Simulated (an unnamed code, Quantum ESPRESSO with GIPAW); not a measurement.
# CaSeO3: from the crystal structure to its NMR spectrum, part 2 of 2

What would the 43Ca NMR spectrum of CaSeO3 look like, and which site gives which line?

Quantum ESPRESSO with GIPAW; PBEsol.

So far. Step 3 (GIPAW: job nmr): In this run the largest span is that of O(1) (site symmetry m), with principal values -118.3, -14.6 and 23.3 ppm.

**4. Quadrupolar couplings**

Level of this step: DFT, PBEsol, plane-wave PAW, default files, scalar-relativistic, field gradients (unnamed code).

43Ca and 17O have a quadrupole moment, which couples to the field gradient and broadens the lines. The gradient is a property of the ground-state density and needs no response; it is taken from a second code that counts the whole PAW charge. C_Q = eQV_zz/h, with Q = -0.0408 barn for 43Ca, -0.02558 barn for 17O.

This step: DFT, PBEsol, plane-wave PAW, default files (PAW set soft_2), scalar-relativistic, field gradients (unnamed code), on the same atoms.

File input.yaml:

```yaml
crystal:
  lattice:
    - [6.42879274, 0.0, 0.0]
    - [0.0, 8.34205588, 0.0]
    - [0.0, 0.0, 5.38834087]
  atoms:
    - { symbol: Se, position: [0.9724972562, 0.25, 0.9841301949] }
    - { symbol: Se, position: [0.4724972562, 0.25, 0.5158698051] }
    - { symbol: Se, position: [0.5275027438, 0.75, 0.4841301949] }
    - { symbol: Se, position: [0.0275027438, 0.75, 0.0158698051] }
    - { symbol: Ca, position: [0.0, 0.5, 0.5] }
    - { symbol: Ca, position: [0.0, 0.0, 0.5] }
    - { symbol: Ca, position: [0.5, 0.5, 0.0] }
    - { symbol: Ca, position: [0.5, 0.0, 0.0] }
    - { symbol: O, position: [0.5811344103, 0.75, 0.7982713157] }
    - { symbol: O, position: [0.8269900675, 0.4088408314, 0.8699049732] }
    - { symbol: O, position: [0.8269900675, 0.0911591686, 0.8699049732] }
    - { symbol: O, position: [0.3269900675, 0.4088408314, 0.6300950268] }
    - { symbol: O, position: [0.3269900675, 0.0911591686, 0.6300950268] }
    - { symbol: O, position: [0.0811344103, 0.75, 0.7017286843] }
    - { symbol: O, position: [0.9188655897, 0.25, 0.2982713157] }
    - { symbol: O, position: [0.6730099325, 0.9088408314, 0.3699049732] }
    - { symbol: O, position: [0.6730099325, 0.5911591686, 0.3699049732] }
    - { symbol: O, position: [0.1730099325, 0.9088408314, 0.1300950268] }
    - { symbol: O, position: [0.1730099325, 0.5911591686, 0.1300950268] }
    - { symbol: O, position: [0.4188655897, 0.25, 0.2017286843] }
kpoints:
  mp_grid: { grid: [3, 2, 4] }
scf:
  occupations: { method: fixed }
hamiltonian:
  xc: pbesol
  pseudopotentials: { kind: paw, frozen_core: stored }
output:
  forces: false
  stress: false
  efg: { quadrupole_moments_barn: { Ca: -0.0408, O: -0.02558 } }
```

On the command line:

```console
dft run input.yaml --threads 4 --pin off --max-ram 16384MiB --backend cpu --events-out ev --progress --plain --runs-dir out
```

The log of the run:

```text
[... set-up, SCF cycles and energies left out ...]
--- PAW observables at the nuclei: V_zz in 10²¹ V/m², potentials from the cell's mean, atoms counted from 1 ---
  atom   1  Se V_zz =   -31.519147   η = 0.0803   by run symmetry: allowed
  atom   2  Se V_zz =   -31.519147   η = 0.0803   by run symmetry: allowed
  atom   3  Se V_zz =   -31.519147   η = 0.0803   by run symmetry: allowed
  atom   4  Se V_zz =   -31.519147   η = 0.0803   by run symmetry: allowed
  atom   5  Ca V_zz =    -1.383038   η = 0.3596   by run symmetry: allowed   C_q = +1.3644 MHz
  atom   6  Ca V_zz =    -1.383038   η = 0.3596   by run symmetry: allowed   C_q = +1.3644 MHz
  atom   7  Ca V_zz =    -1.383038   η = 0.3596   by run symmetry: allowed   C_q = +1.3644 MHz
  atom   8  Ca V_zz =    -1.383038   η = 0.3596   by run symmetry: allowed   C_q = +1.3644 MHz
  atom   9  O  V_zz =   +13.344262   η = 0.2396   by run symmetry: allowed   C_q = -8.2537 MHz
  atom  10  O  V_zz =   +13.034967   η = 0.1625   by run symmetry: allowed   C_q = -8.0624 MHz
  atom  11  O  V_zz =   +13.034967   η = 0.1625   by run symmetry: allowed   C_q = -8.0624 MHz
  atom  12  O  V_zz =   +13.034967   η = 0.1625   by run symmetry: allowed   C_q = -8.0624 MHz
  atom  13  O  V_zz =   +13.034967   η = 0.1625   by run symmetry: allowed   C_q = -8.0624 MHz
  atom  14  O  V_zz =   +13.344262   η = 0.2396   by run symmetry: allowed   C_q = -8.2537 MHz
  atom  15  O  V_zz =   +13.344262   η = 0.2396   by run symmetry: allowed   C_q = -8.2537 MHz
  atom  16  O  V_zz =   +13.034967   η = 0.1625   by run symmetry: allowed   C_q = -8.0624 MHz
  atom  17  O  V_zz =   +13.034967   η = 0.1625   by run symmetry: allowed   C_q = -8.0624 MHz
  atom  18  O  V_zz =   +13.034967   η = 0.1625   by run symmetry: allowed   C_q = -8.0624 MHz
  atom  19  O  V_zz =   +13.034967   η = 0.1625   by run symmetry: allowed   C_q = -8.0624 MHz
  atom  20  O  V_zz =   +13.344262   η = 0.2396   by run symmetry: allowed   C_q = -8.2537 MHz
[the lines on potentials at the nuclei are left out]
```

Run time: 6.6 s. Hardware: 4 threads of Arm Neoverse V1, shared host; peak memory 1 GiB.

Among nuclei of half-integer spin the second-order effect is largest for 17O on O(1) (spin 5/2, C_Q -8.25 MHz): at 9.4 T it moves the centre of gravity of the MAS line by -141 ppm from δ_iso, and by a quarter of that at twice the field, by δ_Q = −(3/40)(C_Q/ν0)²(1 + η²/3)[I(I+1) − 3/4]/[I²(2I−1)²] × 10⁶ ppm with ν0 = 54.3 MHz.

**5. Sites, surroundings and shifts**

A shielding is counted from the bare nucleus and a shift from a reference compound, with the opposite sign. A fitted line does better than one reference, as its slope takes up part of the functional's error.

Reference lines, from the same functional and files: 43Ca: δ = (1116 − σ) / 1.218, zero at aqueous Ca2+, fitted to 5 measured values, from CaCl2, CaCrO4, Ca(OH)2, CaSO4·2H2O and CaO, with a scatter of 6.0 ppm r.m.s., with σ taken with the shape term of a sphere (7.2 ppm here). Kinds of site that fitted badly were split off after the misses were seen, so the scatter is that of the points kept.

Covalently bonded atoms count as neighbours within 1.18 times the sum of their radii. Otherwise a cation's neighbours lie within 1.2 times its shortest bond (1.3 for large cations, each anion's radius taken off where they differ), and an anion's are the cations that count it.

| site | atom no. | atoms in cell | surroundings | bonds (Å) | δ_iso (ppm) | C_Q (MHz) | η_Q |
| --- | --- | --- | --- | --- | --- | --- | --- |
| Se | 1 | 4 | SeO3 | 1.73 to 1.73 | - | - | - |
| Ca | 5 | 4 | CaO6 | 2.34 to 2.41 | 41 | 1.36 | 0.36 |
| O(1) | 9 | 4 | bound to SeCa2 | 1.73 to 2.41 | - | -8.25 | 0.24 |
| O(2) | 10 | 8 | bound to SeCa2 | 1.73 to 2.41 | - | -8.06 | 0.16 |

The 2 O sites spread over 10.3 ppm in shielding, from O(2) (least shielded) to O(1).

Simulated spectrum: 43Ca fast MAS, 9.4 T (27.0 MHz), central transition to second order, lines broadened by 3 ppm; rigid lattice, with dipolar and J couplings and satellite transitions left out.

δ (ppm), intensity and a bar:
```
     53.1       0.00 
     51.9       0.00 
     50.6       0.00 
     49.3       0.01 
     48.2       0.01 
     46.9       0.01 
     45.6       0.02 
     44.4       0.02 #
     43.2       0.04 #
     41.9       0.13 ####
     40.7       0.33 ##########
     39.4       0.64 ###################
     38.2       0.89 ###########################
     36.9       1.00 ##############################
     35.7       0.95 #############################
     34.5       0.90 ###########################
     33.2       0.93 ############################
     32.0       0.88 ##########################
     30.7       0.66 ####################
     29.5       0.41 ############
     28.3       0.24 #######
     27.0       0.15 #####
     25.8       0.11 ###
     24.5       0.06 ##
     23.3       0.03 #
     22.0       0.01 
     20.8       0.01 
     19.6       0.01 
     18.3       0.00 
     17.1       0.00 
     15.9       0.00 
     14.6       0.00 
     13.3       0.00 
     12.2       0.00
```

Most prominent maxima (ppm: height): 36.9: 1.00.

Simulated spectrum: 17O fast MAS, 14.1 T (81.4 MHz), central transition to second order, lines broadened by 2.2 ppm; the axis counts ppm from the isotropic position of O(1), as −Δσ; rigid lattice, with dipolar and J couplings and satellite transitions left out.

offset (ppm), intensity and a bar:
```
     10.3       0.00 
      4.6       0.00 
     -1.0       0.01 
     -6.6       0.42 #############
    -11.7       0.54 ################
    -17.3       0.96 #############################
    -18.2       1.00 ##############################
    -22.9       0.73 ######################
    -28.1       0.67 ####################
    -33.7       0.74 ######################
    -39.3       0.60 ##################
    -44.5       0.55 ################
    -50.1       0.53 ################
    -55.7       0.52 ################
    -61.3       0.53 ################
    -66.4       0.56 #################
    -72.0       0.65 ###################
    -76.8       0.90 ###########################
    -77.6       0.85 ##########################
    -82.8       0.60 ##################
    -88.4       0.53 ################
    -94.0       0.26 ########
    -99.2       0.21 ######
   -104.8       0.18 #####
   -110.4       0.09 ###
   -116.0       0.08 ##
   -121.2       0.08 ##
   -126.8       0.07 ##
   -132.4       0.07 ##
   -137.5       0.04 #
   -143.1       0.02 #
   -148.7       0.02 #
   -153.9       0.02 #
   -159.5       0.00 
   -165.1       0.00 
   -170.3       0.00
```

Most prominent maxima (ppm: height): -18.2: 1.00, -33.7: 0.74, -76.8: 0.90.

**6. What came out**

```json
{
 "43Ca shift": "41 ppm",
 "43Ca size of C_Q": "1.36 MHz",
 "17O shielding without shape term": "-46.8, -36.5 ppm",
 "17O size of C_Q": "8.06, 8.25 MHz",
 "77Se shielding without shape term": "237.6 ppm"
}
```

43Ca has one site (CaO6), with isotropic shift 41 ppm and C_Q 1.36 MHz. No sound run at another cutoff or mesh is at hand, so convergence rests on the f-sum rule and on experience with these files. Semilocal functionals place the empty 3d states of Ca too low, which is known to deshield neighbouring O too much. In PBE checks against another PAW code, field gradients made this way came out (cores as stored) 4 to 9 % larger on O (three silicas and corundum) and 6 % smaller on Al (corundum alone). This build of gipaw.x prints that it is not audited and that its numbers are no references by themselves. It also reports spline_ps as false although the input sets it; why was not traced. The field gradients use PAW files made for PBE.

[Banner, clock, file and message-heading lines were taken out of the pw.x and gipaw.x logs.]

[Logs are printed without paths, hosts, clocks, repeated set-up lines and the standing remarks that a program may print on its own settings, such as how far it seeks lower states.]

[Hosts, paths, dates, database ids (printed as entryN), source tags and the programs' standing remarks are cut or masked in the printed files.]

[Where no reference line passes its bar on scatter, no shift is given, so a measured shift of this compound may stand uncompared.]

[This study's Quantum ESPRESSO runs used a patched development version (8.0dev).]
